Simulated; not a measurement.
## The substitutional impurity Hf_Mg in MgO (Fm-3m) at charge 0

Aim: the structure, spin and electronic states of Hf_Mg in MgO (Fm-3m) with charge 0. The model is a cell of 54 host atoms with 1 Mg taken out and 1 Hf put in.

Program: an electronic-structure code. Level of theory: plane-wave PAW DFT, r2SCAN; relaxation and single points of a defect supercell. Results are calculated unless marked as measured.

### 1. The starting structure

The cell holds 54 atoms: 26 Mg, 27 O and 1 Hf. Cell: a = 8.925 Å, b = 8.925 Å, c = 8.925 Å, α = 60.0°, β = 60.0°, γ = 60.0°. It derives from MgO (space group Fm-3m). Nearest the centre at fractional (0.667, 0.667, 0.333): Hf51 at 0.00 Å, O28 at 2.10 Å, O44 at 2.10 Å, O32 at 2.10 Å, O34 at 2.10 Å, O46 at 2.10 Å, O50 at 2.10 Å, Mg9 at 2.98 Å.

Structure file:

```xyz
54
Lattice="0.0000 6.3112 6.3112 6.3112 0.0000 6.3112 6.3112 6.3112 0.0000" Properties=species:S:1:pos:R:3 pbc="T T T"
Mg    0.0000    0.0000    0.0000
O     2.1037    2.1037    2.1037
Mg    2.1037    2.1037    0.0000
O     4.2075    4.2075    2.1037
Mg    4.2075    4.2075    0.0000
O     6.3112    6.3112    2.1037
Mg    2.1037    0.0000    2.1037
O     4.2075    2.1037    4.2075
Mg    4.2075    2.1037    2.1037
O     6.3112    4.2075    4.2075
Mg    6.3112    4.2075    2.1037
O     8.4150    6.3112    4.2075
Mg    4.2075    0.0000    4.2075
O     6.3112    2.1037    6.3112
Mg    6.3112    2.1037    4.2075
O     8.4150    4.2075    6.3112
Mg    8.4150    4.2075    4.2075
O    10.5187    6.3112    6.3112
Mg    0.0000    2.1037    2.1037
O     2.1037    4.2075    4.2075
Mg    2.1037    4.2075    2.1037
O     4.2075    6.3112    4.2075
Mg    4.2075    6.3112    2.1037
O     6.3112    8.4150    4.2075
Mg    2.1037    2.1037    4.2075
O     4.2075    4.2075    6.3112
Mg    4.2075    4.2075    4.2075
O     6.3112    6.3112    6.3112
Mg    6.3112    6.3112    4.2075
O     8.4150    8.4150    6.3112
Mg    4.2075    2.1037    6.3112
O     6.3112    4.2075    8.4150
Mg    6.3112    4.2075    6.3112
O     8.4150    6.3112    8.4150
Mg    8.4150    6.3112    6.3112
O    10.5187    8.4150    8.4150
Mg    0.0000    4.2075    4.2075
O     2.1037    6.3112    6.3112
Mg    2.1037    6.3112    4.2075
O     4.2075    8.4150    6.3112
Mg    4.2075    8.4150    4.2075
O     6.3112   10.5187    6.3112
Mg    2.1037    4.2075    6.3112
O     4.2075    6.3112    8.4150
Mg    4.2075    6.3112    6.3112
O     6.3112    8.4150    8.4150
Mg    6.3112    8.4150    6.3112
O     8.4150   10.5187    8.4150
Mg    4.2075    4.2075    8.4150
O     6.3112    6.3112   10.5187
Hf    6.3112    6.3112    8.4150
O     8.4150    8.4150   10.5187
Mg    8.4150    8.4150    8.4150
O    10.5187   10.5187   10.5187
```

Known beforehand: the electronic dielectric constant, 3.24, and the static one, 10.37, from a response run on this crystal (DFPT, PBEsol) at that run's own cell.

The cell's shortest repeat is 8.9 Å.

### 2. Relaxing the atoms, r2SCAN

Random displacements of about 0.05 Å break the site symmetry at the start, so that the relaxation can reach a distorted minimum if there is one. Forces are taken at one point at (¼, ¼, ¼).

Contents of q0.relax/input.yaml:

```yaml
crystal:
  lattice:
    - [0.0, 2.10374764, 2.10374764]
    - [2.10374764, 0.0, 2.10374764]
    - [2.10374764, 2.10374764, 0.0]
  atoms:
    - { symbol: Mg, position: [0.0, 0.0, 0.0] }
    - { symbol: O, position: [0.5, 0.5, 0.5] }
  supercell: [3, 3, 3]
  defects: [{ substitution: { at: 50, symbol: Hf } }]
basis:
  ecutwfc: 500
  xc_grid: 2
hamiltonian:
  xc: r2scan
  pseudopotentials: { kind: paw, paw: { folder: soft_1 } }
kpoints:
  mp_grid: { grid: [1, 1, 1], shift: [0.25, 0.25, 0.25] }
scf:
  occupations: { method: fixed }
  max_iter: 100
output:
  forces: true
  charged_corrections: { epsilon: 3.24, static_epsilon: 10.37 }
relax:
  f_tol: 0.02
  max_steps: 80
  random_displacement: { amplitude: 0.05, seed: 2333 }
checkpoint:
  write: "../q0.relax.run"
  compress: false
  write_wavefunctions: true
  write_every: 100000
```

Command:

```sh
$ dft run input.yaml --threads 4 --pin off --max-ram 7536MiB --backend cpu --events-out ev --progress --plain --runs-dir out
```

Numbers of over 12 decimals in the logs are rounded to 6 here.

The log of the run:

```text
[... repeated set-up lines and file paths are left out, and long positions are rounded to six places ...]
Engine: dft, x86_64-unknown-linux-gnu
Pseudopotentials: kind: paw
Pseudopotential: Mg, paw, valence charge 10, recommended cutoff 500 eV (meta_gga), soft_1/Mg.paw
Pseudopotential: O, paw, valence charge 6, recommended cutoff 500 eV (meta_gga), soft_1/O.paw
Pseudopotential: Hf, paw, valence charge 26, recommended cutoff 500 eV (meta_gga), soft_1/Hf.paw
Functional definition: r2SCAN
  parameter k0 = 0.174
  parameter k1 = 0.065
  parameter a1 = 4.9479
  exchange = r2scan_x(k0 = k0, k1 = k1, a1 = a1)
  correlation = r2scan_c
Crystal: 54 atoms, lattice volume = 502.776 Å³
Basis set: ecut = 500 eV, 12675 PW (Γ), exchange–correlation on 144×144×144 points (8 copies of the dense FFT grid, shifted against one another)
Bands: 278, of which v1, the nominal top of the filled ones, is band 224 counted from 1 (223 counted from 0)
Symmetry: 1 space group operations
k-points: 1
Non-local potential: Mg, projectors of the file, l = 0: 3, l = 1: 2, l = 2: 1
Non-local potential: O, projectors of the file, l = 0: 2, l = 1: 2, l = 2: 1
Non-local potential: Hf, projectors of the file, l = 0: 3, l = 1: 2, l = 2: 2, l = 3: 3
PAW form: soft (Blöchl's): semilocal exchange-correlation on the pseudo side does not see the compensation charge
PAW frozen core: Mg, regenerated for the run's functional (the file was generated under x = pbe(κ = 0.804, μ = 0.219515), c = pbe(β = 0.066725))
PAW frozen core: O, regenerated for the run's functional (the file was generated under x = pbe(κ = 0.804, μ = 0.219515), c = pbe(β = 0.066725))
PAW frozen core: Hf, regenerated for the run's functional (the file was generated under x = pbe(κ = 0.804, μ = 0.219515), c = pbe(β = 0.066725))
PAW one-centre angular grid: Mg, 302 points (default); XC on 224 Gauss nodes
PAW one-centre angular grid: O, 302 points (default); XC on 160 Gauss nodes
PAW one-centre angular grid: Hf, 974 points (default); XC on 224 Gauss nodes
Initial density: superposition of atomic densities (chi_scale 0.1, normalization cell, long waves kept (reshape's long-wave potential 0.26 eV rms))
Initial wavefunctions: pseudopotential atomic-orbital guess
Functional: x = r2scan, c = r2scan; τ floored in thin density (d = 2e-4 eV/Å³)
SCF iter   1: F=—  HF=-81253.314015 eV  |F-HF|=—  |Δ(HF+E_count)|=         —  Δρ=9.54e-2  dr2=5.41e1  dr2_τ=3.31e0  ethr=3.10e-3  ⟨swp⟩=4.0  Hψ=798  notcnv=0  defer=51
preconditioner: auto → Resta (q_TF=auto, 2.676 Å⁻¹)  ε∞=3.1  [insulator: Δε(μ)=0.104 eV  Ē_g=17.281 eV  n_scr=168 (ndim 8)  ℏωp=25.2 eV  f_vac=0.000  ε∞_Penn≈3.1]
SCF iter   2: F=—  HF=-81251.945538 eV  |F-HF|=—  |Δ(HF+E_count)|=    1.37e0  Δρ=4.30e-2  dr2=8.61e0  dr2_τ=2.18e0  ethr=3.10e-3  ⟨swp⟩=4.0  Hψ=596  notcnv=0  defer=51
SCF iter   3: F=—  HF=-81254.189107 eV  |F-HF|=—  |Δ(HF+E_count)|=    2.24e0  Δρ=3.27e-2  dr2=7.90e0  dr2_τ=6.45e-1  ethr=1.92e-3  ⟨swp⟩=3.0  Hψ=511  notcnv=0  defer=52
SCF iter   4: F=—  HF=-81254.858682 eV  |F-HF|=—  |Δ(HF+E_count)|=   6.70e-1  Δρ=1.78e-2  dr2=3.95e0  dr2_τ=1.73e-1  ethr=1.76e-3  ⟨swp⟩=3.0  Hψ=503  notcnv=0  defer=51
SCF iter   5: F=—  HF=-81254.530394 eV  |F-HF|=—  |Δ(HF+E_count)|=   3.28e-1  Δρ=8.59e-3  dr2=4.80e-1  dr2_τ=1.34e-2  ethr=8.81e-4  ⟨swp⟩=2.0  Hψ=302  notcnv=0  defer=51
SCF iter   6: F=—  HF=-81254.752894 eV  |F-HF|=—  |Δ(HF+E_count)|=   2.23e-1  Δρ=1.52e-2  dr2=2.70e0  dr2_τ=1.16e-1  ethr=1.07e-4  ⟨swp⟩=3.0  Hψ=430  notcnv=0  defer=52  recentre
SCF iter   7: F=—  HF=-81254.572293 eV  |F-HF|=—  |Δ(HF+E_count)|=   1.81e-1  Δρ=1.04e-2  dr2=1.33e0  dr2_τ=4.70e-2  ethr=1.07e-4  ⟨swp⟩=2.0  Hψ=303  notcnv=0  defer=51
SCF iter   8: F=—  HF=-81254.680512 eV  |F-HF|=—  |Δ(HF+E_count)|=   1.08e-1  Δρ=1.44e-2  dr2=2.73e0  dr2_τ=1.61e-1  ethr=1.07e-4  ⟨swp⟩=3.0  Hψ=309  notcnv=0  defer=51
SCF iter   9: F=—  HF=-81254.593147 eV  |F-HF|=—  |Δ(HF+E_count)|=   8.74e-2  Δρ=1.28e-2  dr2=2.02e0  dr2_τ=3.45e-2  ethr=1.07e-4  ⟨swp⟩=2.0  Hψ=274  notcnv=0  defer=51
SCF iter  10: F=—  HF=-81254.610834 eV  |F-HF|=—  |Δ(HF+E_count)|=   1.77e-2  Δρ=1.27e-2  dr2=2.02e0  dr2_τ=9.97e-2  ethr=1.07e-4  ⟨swp⟩=2.0  Hψ=231  notcnv=0  defer=52
SCF iter  11: F=—  HF=-81254.591300 eV  |F-HF|=—  |Δ(HF+E_count)|=   1.95e-2  Δρ=1.22e-2  dr2=1.88e0  dr2_τ=1.92e-2  ethr=1.07e-4  ⟨swp⟩=2.0  Hψ=230  notcnv=0  defer=52
SCF iter  12: F=—  HF=-81254.601873 eV  |F-HF|=—  |Δ(HF+E_count)|=   1.06e-2  Δρ=1.32e-2  dr2=2.26e0  dr2_τ=1.26e-1  ethr=1.07e-4  ⟨swp⟩=2.0  Hψ=231  notcnv=0  defer=52
SCF iter  13: F=—  HF=-81254.597676 eV  |F-HF|=—  |Δ(HF+E_count)|=   4.20e-3  Δρ=1.30e-2  dr2=2.11e0  dr2_τ=2.46e-2  ethr=1.07e-4  ⟨swp⟩=2.0  Hψ=301  notcnv=0  defer=52
SCF iter  14: F=—  HF=-81254.583151 eV  |F-HF|=—  |Δ(HF+E_count)|=   1.45e-2  Δρ=1.19e-2  dr2=1.80e0  dr2_τ=3.89e-2  ethr=1.07e-4  ⟨swp⟩=1.0  Hψ=228  notcnv=0  defer=50
SCF iter  15: F=—  HF=-81254.568449 eV  |F-HF|=—  |Δ(HF+E_count)|=   1.47e-2  Δρ=1.28e-3  dr2=9.00e-3  dr2_τ=1.86e-3  ethr=1.07e-4  ⟨swp⟩=1.0  Hψ=228  notcnv=0  defer=50
SCF iter  16: F=—  HF=-81254.570889 eV  |F-HF|=—  |Δ(HF+E_count)|=   2.44e-3  Δρ=8.13e-3  dr2=8.17e-1  dr2_τ=3.10e-2  ethr=2.01e-6  ⟨swp⟩=2.0  Hψ=348  notcnv=0  defer=52
SCF iter  17: F=—  HF=-81254.569101 eV  |F-HF|=—  |Δ(HF+E_count)|=   1.79e-3  Δρ=4.26e-3  dr2=2.00e-1  dr2_τ=1.17e-2  ethr=2.01e-6  ⟨swp⟩=2.0  Hψ=319  notcnv=0  defer=52
SCF iter  18: F=—  HF=-81254.576769 eV  |F-HF|=—  |Δ(HF+E_count)|=   7.67e-3  Δρ=1.10e-2  dr2=1.54e0  dr2_τ=4.46e-2  ethr=2.01e-6  ⟨swp⟩=2.0  Hψ=428  notcnv=0  defer=52  recentre
SCF iter  19: F=—  HF=-81254.568935 eV  |F-HF|=—  |Δ(HF+E_count)|=   7.83e-3  Δρ=3.31e-3  dr2=1.34e-1  dr2_τ=7.24e-3  ethr=2.01e-6  ⟨swp⟩=2.0  Hψ=231  notcnv=0  defer=52
SCF iter  20: F=—  HF=-81254.568137 eV  |F-HF|=—  |Δ(HF+E_count)|=   7.98e-4  Δρ=1.12e-3  dr2=7.80e-3  dr2_τ=8.23e-4  ethr=2.01e-6  ⟨swp⟩=2.0  Hψ=273  notcnv=0  defer=52
SCF iter  21: F=—  HF=-81254.568942 eV  |F-HF|=—  |Δ(HF+E_count)|=   8.05e-4  Δρ=4.20e-3  dr2=2.18e-1  dr2_τ=9.01e-3  ethr=1.74e-6  ⟨swp⟩=2.0  Hψ=229  notcnv=0  defer=52  recentre
SCF iter  22: F=—  HF=-81254.568546 eV  |F-HF|=—  |Δ(HF+E_count)|=   3.96e-4  Δρ=1.16e-3  dr2=1.55e-2  dr2_τ=4.68e-4  ethr=1.74e-6  ⟨swp⟩=1.0  Hψ=228  notcnv=0  defer=52
SCF iter  23: F=—  HF=-81254.568553 eV  |F-HF|=—  |Δ(HF+E_count)|=   6.94e-6  Δρ=2.07e-3  dr2=5.32e-2  dr2_τ=2.21e-3  ethr=1.74e-6  ⟨swp⟩=1.0  Hψ=228  notcnv=0  defer=52  recentre
SCF iter  24: F=—  HF=-81254.568910 eV  |F-HF|=—  |Δ(HF+E_count)|=   3.57e-4  Δρ=4.29e-3  dr2=2.30e-1  dr2_τ=9.14e-3  ethr=1.74e-6  ⟨swp⟩=1.0  Hψ=228  notcnv=0  defer=52
[...]
SCF 1 converged in 35 iterations: F = -81254.568388 eV  dr2 = 4.05e-6
  greatest PAW one-centre occupation: 1.000 electrons in one spin orbital (limit 2), on the Mg atom at site 42 (counted from 0), in its partial waves of l = 0
relax step   1: F+E_penalty+E_count = -81254.56838753 eV  Δ(F+E_penalty+E_count) = +0.000e0 eV  max|allowed force component| = 1.191e0 eV/Å  Δτ_max = 0.0000 Å  (35 SCF iters, dr2 threshold 1.00e-5 eV, accepted)
[... the SCF cycles and remarks between the steps are left out from here to the last step ...]
relax step   2: F+E_penalty+E_count = -81255.29807835 eV  Δ(F+E_penalty+E_count) = -7.297e-1 eV  max|allowed force component| = 9.407e-1 eV/Å  Δτ_max = 0.0603 Å  (20 SCF iters, dr2 threshold 8.86e-5 eV, accepted)
relax step   3: F+E_penalty+E_count = -81255.41682457 eV  Δ(F+E_penalty+E_count) = -1.187e-1 eV  max|allowed force component| = 1.074e0 eV/Å  Δτ_max = 0.2000 Å  (7 SCF iters, dr2 threshold 5.53e-5 eV, accepted)
relax step   4: F+E_penalty+E_count = -81255.80950143 eV  Δ(F+E_penalty+E_count) = -3.927e-1 eV  max|allowed force component| = 2.291e-1 eV/Å  Δτ_max = 0.0786 Å  (7 SCF iters, dr2 threshold 1.00e-4 eV, accepted)
relax step   5: F+E_penalty+E_count = -81255.84339838 eV  Δ(F+E_penalty+E_count) = -3.390e-2 eV  max|allowed force component| = 1.540e-1 eV/Å  Δτ_max = 0.0154 Å  (6 SCF iters, dr2 threshold 3.28e-6 eV, accepted)
relax step   6: F+E_penalty+E_count = -81255.80787908 eV  Δ(F+E_penalty+E_count) = +3.552e-2 eV  max|allowed force component| = 2.200e-1 eV/Å  Δτ_max = 0.0744 Å  (8 SCF iters, dr2 threshold 1.48e-6 eV, rejected (line search))
relax step   7: F+E_penalty+E_count = -81255.85880999 eV  Δ(F+E_penalty+E_count) = -1.541e-2 eV  max|allowed force component| = 4.651e-2 eV/Å  Δτ_max = 0.0269 Å  (9 SCF iters, accepted)
relax step   8: F+E_penalty+E_count = -81255.86089916 eV  Δ(F+E_penalty+E_count) = -2.089e-3 eV  max|allowed force component| = 7.055e-2 eV/Å  Δτ_max = 0.0340 Å  (9 SCF iters, accepted)
relax step   9: F+E_penalty+E_count = -81255.86168008 eV  Δ(F+E_penalty+E_count) = -7.809e-4 eV  max|allowed force component| = 3.338e-2 eV/Å  Δτ_max = 0.0066 Å  (6 SCF iters, dr2 threshold 4.54e-7 eV, accepted)
SCF iter   1: F=—  HF=-81255.861323 eV  |F-HF|=—  |Δ(HF+E_count)|=         —  Δρ=4.57e-4  dr2=8.66e-4  dr2_τ=3.20e-3  ethr=3.91e-6  ⟨swp⟩=4.0  Hψ=469  notcnv=0  defer=52
SCF iter   2: F=—  HF=-81255.861250 eV  |F-HF|=—  |Δ(HF+E_count)|=   7.23e-5  Δρ=2.35e-4  dr2=2.43e-4  dr2_τ=1.46e-5  ethr=1.93e-7  ⟨swp⟩=2.0  Hψ=499  notcnv=0  defer=52
SCF iter   3: F=—  HF=-81255.861339 eV  |F-HF|=—  |Δ(HF+E_count)|=   8.88e-5  Δρ=1.82e-4  dr2=3.84e-4  dr2_τ=2.77e-5  ethr=5.43e-8  ⟨swp⟩=2.0  Hψ=428  notcnv=0  defer=51
SCF iter   4: F=—  HF=-81255.861293 eV  |F-HF|=—  |Δ(HF+E_count)|=   4.66e-5  Δρ=5.01e-5  dr2=1.37e-5  dr2_τ=9.54e-7  ethr=5.43e-8  ⟨swp⟩=2.0  Hψ=426  notcnv=0  defer=50
SCF iter   5: F=—  HF=-81255.861854 eV  |F-HF|=—  |Δ(HF+E_count)|=   5.62e-4  Δρ=1.59e-5  dr2=1.02e-6  dr2_τ=9.29e-8  ethr=3.05e-9  ⟨swp⟩=2.0  Hψ=426  notcnv=0  defer=50
SCF iter   6: F=—  HF=-81255.861855 eV  |F-HF|=—  |Δ(HF+E_count)|=   2.39e-7  Δρ=6.39e-6  dr2=1.41e-7  dr2_τ=1.32e-8  ethr=2.28e-10  ⟨swp⟩=2.0  Hψ=426  notcnv=0  defer=50
SCF iter   7: F=-81255.861855 eV  HF=-81255.861855 eV  |F-HF|=1.00e-8  |Δ(HF+E_count)|=   5.89e-8  Δρ=2.48e-6  dr2=2.90e-8  dr2_τ=2.22e-9  ethr=2.23e-11  ⟨swp⟩=4.0  Hψ=849  notcnv=0
SCF 10 converged in 7 iterations: F = -81255.861855 eV  dr2 = 2.90e-8
relax step  10: F+E_penalty+E_count = -81255.86185469 eV  Δ(F+E_penalty+E_count) = -1.746e-4 eV  max|allowed force component| = 9.247e-3 eV/Å  Δτ_max = 0.0041 Å  (7 SCF iters, accepted)
NSCF: frozen V_eff on 1 k-points
the band table was solved once a step of the walk had ended and its energy, with any forces and stress, was formed, with the checks that follow a solve (1170 applications of the Hamiltonian). They found nothing against the state; [...]
iter 1 solved again at ethr=6.43e-12 eV; its pass at ethr=3.10e-3 eV (dr2=2.88e-8 eV) is discarded
SCF iter   1: F=—  HF=-81255.861855 eV  |F-HF|=—  |Δ(HF+E_count)|=         —  Δρ=2.48e-6  dr2=2.90e-8  dr2_τ=2.22e-9  ethr=6.43e-12  ⟨swp⟩=1.0  Hψ=772  notcnv=0
SCF iter   2: F=-81255.861855 eV  HF=-81255.861855 eV  |F-HF|=1.16e-9  |Δ(HF+E_count)|=  6.26e-10  Δρ=1.34e-6  dr2=1.11e-8  dr2_τ=6.10e-10  ethr=6.43e-12  ⟨swp⟩=4.0  Hψ=707  notcnv=0
SCF 11 converged in 2 iterations: F = -81255.861855 eV  dr2 = 1.11e-8
NSCF: frozen V_eff on 1 k-points
the band table was solved once a step of the walk had ended and its energy, with any forces and stress, was formed, with the checks that follow a solve (815 applications of the Hamiltonian). They found nothing against the state; [...]
SCF converged after 2 iterations
Free energy (F): -81255.861855 eV
Harris-Foulkes:  -81255.861855 eV  (|F-HF|=1.16e-9)
Internal energy: -81255.861855 eV  (E = F + TS)
E sigma→0 (E₀):  -81255.861855 eV
Fermi energy:    13.975418 eV
--- Per-component energies (eV) ---
  E_band       = -8075.069124
  E_kinetic    = 6959.248791
  E_local      = -51445.736576  (includes V_loc(G=0)·N_el)
  E_nonlocal   = 6525.585055
  E_hartree    = 18255.656049
  E_xc         = -2895.687334
  E_vxc        = -4088.728280  (∫ρ·V_xc dr)
  E_paw        = -20087.555691  (= ΣΔE_a)
  E_vpaw       = -2793.521640  (= ΣTr[D̂ρ^β])
  E_aug_tail   = 0.007676  (compensation charges beyond the density's cutoff)
  E_vtau       = 256.759288  (kinetic-family band-sum trace: ∫τ·v_τ [+ j·A + Jᵃ·Aᵃ] dr)
  E_ewald      = -38566.157558
  E_core_change = -1.222266  (= ΣΔE_core)
  E_smearing   = -0.000000  (= −TS)
  E_closure    = -0.000000  (closes the sum)
  Σ components = -81255.861855   (vs F -81255.861855, Δ=0.00e0)
--- Forces (eV/Å), atoms counted from 1 ---
  atom   1  Mg     0.00010624     0.00212695     0.00342608
  atom   2  O      0.00414244    -0.00007001    -0.00170641
  [... 25 atoms left out ...]
  atom  28  O     -0.00124901    -0.00028254     0.00220587
  [... 3 atoms left out ...]
  atom  32  O     -0.00060094     0.00721930    -0.00080370
  [... 1 atom left out ...]
  atom  34  O      0.00172216     0.00129190     0.00053159
  atom  35  Mg    -0.00368940     0.00168661     0.00263640
  [... 8 atoms left out ...]
  atom  44  O      0.00623251    -0.00269087     0.00114914
  [... 1 atom left out ...]
  atom  46  O      0.00329013    -0.00583223     0.00126011
  atom  47  Mg     0.00107721    -0.00262966    -0.00281261
  [... 2 atoms left out ...]
  atom  50  O     -0.00231887     0.00165266    -0.00226438
  atom  51  Hf     0.00268733     0.00104969    -0.00992851
  [... 1 atom left out ...]
  atom  53  Mg     0.00234664    -0.00404094    -0.00091683
  [... 1 atom left out ...]
  max |Σ_I F_I| component: 3.34e-2 eV/Å
--- Band table (eV) ---
  k-point 0: bands = ["-66.7871", "-66.7861", "-66.7851", "-66.7842", [... 270 left out ...] "21.6684", "21.7991", "21.8517", "21.8594"]
--- Relaxed structure (10 steps of the walk, 9 accepted, 0 SCFs on fresh bases) ---
  F+E_penalty+E_count = -81255.86185469 eV   max|allowed force component| = 9.247e-3 eV/Å
  atoms:
    - { symbol: Mg, position: [0.001670, 0.000901, -0.002722] }
    - { symbol: O, position: [0.167634, 0.164360, 0.166915] }
    [... 25 atoms left out ...]
    - { symbol: O, position: [0.480711, 0.501421, 0.520823] }
    [... 3 atoms left out ...]
    - { symbol: O, position: [0.499975, 0.834718, 0.168240] }
    [... 1 atom left out ...]
    - { symbol: O, position: [0.478407, 0.832063, 0.518499] }
    - { symbol: Mg, position: [0.323280, 0.666752, 0.675930] }
    [... 8 atoms left out ...]
    - { symbol: O, position: [0.852569, 0.501349, 0.149018] }
    [... 1 atom left out ...]
    - { symbol: O, position: [0.830986, 0.498752, 0.499250] }
    - { symbol: Mg, position: [0.661752, 0.328696, 0.673538] }
    [... 2 atoms left out ...]
    - { symbol: O, position: [0.850205, 0.832121, 0.146682] }
    - { symbol: Hf, position: [0.665496, 0.666795, 0.333730] }
    [... 1 atom left out ...]
    - { symbol: Mg, position: [0.661843, 0.669100, 0.672317] }
    [... 1 atom left out ...]
```

The job ended after 3.6 min (4 threads of Intel Xeon Platinum 8175M at 2.50GHz (Skylake/Cascade Lake), shared host; peak memory 1.6 GiB).

Relaxation path:

```csv
step,energy less that of the first step (eV),largest force component (eV/Å)
1,0.0000,1.1907
2,-0.7297,0.9407
3,-0.8484,1.0738
4,-1.2411,0.2291
5,-1.2750,0.1540
6,-1.2395,0.2200
7,-1.2904,0.0465
8,-1.2925,0.0706
9,-1.2933,0.0334
10,-1.2935,0.0092
```

Relaxation step 6 was tried and not accepted.

The atoms that moved most (Å, from the sites as typed, ahead of the random displacement, the mean shift of all atoms taken out):

```csv
atom,dx,dy,dz,length
O44,-0.106,0.015,0.137,0.174
O50,-0.137,-0.015,0.106,0.174
O28,0.137,0.015,-0.106,0.174
O34,0.105,-0.015,-0.137,0.174
Mg35,0.056,0.000,-0.056,0.079
Mg13,-0.056,0.000,0.056,0.079
Mg37,-0.011,-0.017,0.053,0.057
Mg47,0.011,0.017,-0.053,0.057
```

The largest force component ends at 0.0092 eV/Å, within the tolerance of 0.02 eV/Å. The energy fell by 1.29 eV, counted from the randomly displaced start.

Neighbours of Hf51 at the end:

```csv
atom,distance (Å)
O32,2.089
O46,2.089
O50,2.213
O34,2.214
O44,2.214
O28,2.214
Mg39,2.953
Mg45,2.953
```

(Part 1 of 2 ends here.)

[Logs are printed without paths, hosts, clocks, repeated set-up lines and the standing remarks that a program may print on its own settings, such as how far it seeks lower states.]

[Hosts, paths, dates, database ids (printed as entryN), source tags and the programs' standing remarks are cut or masked in the printed files.]

[A defect's name tells the site on which it was built; relaxed atoms can leave that site.]

[For some hosts the program warned that the k-mesh of the response run may be too coarse for force constants and the static dielectric constant; such warnings are not shown here.]
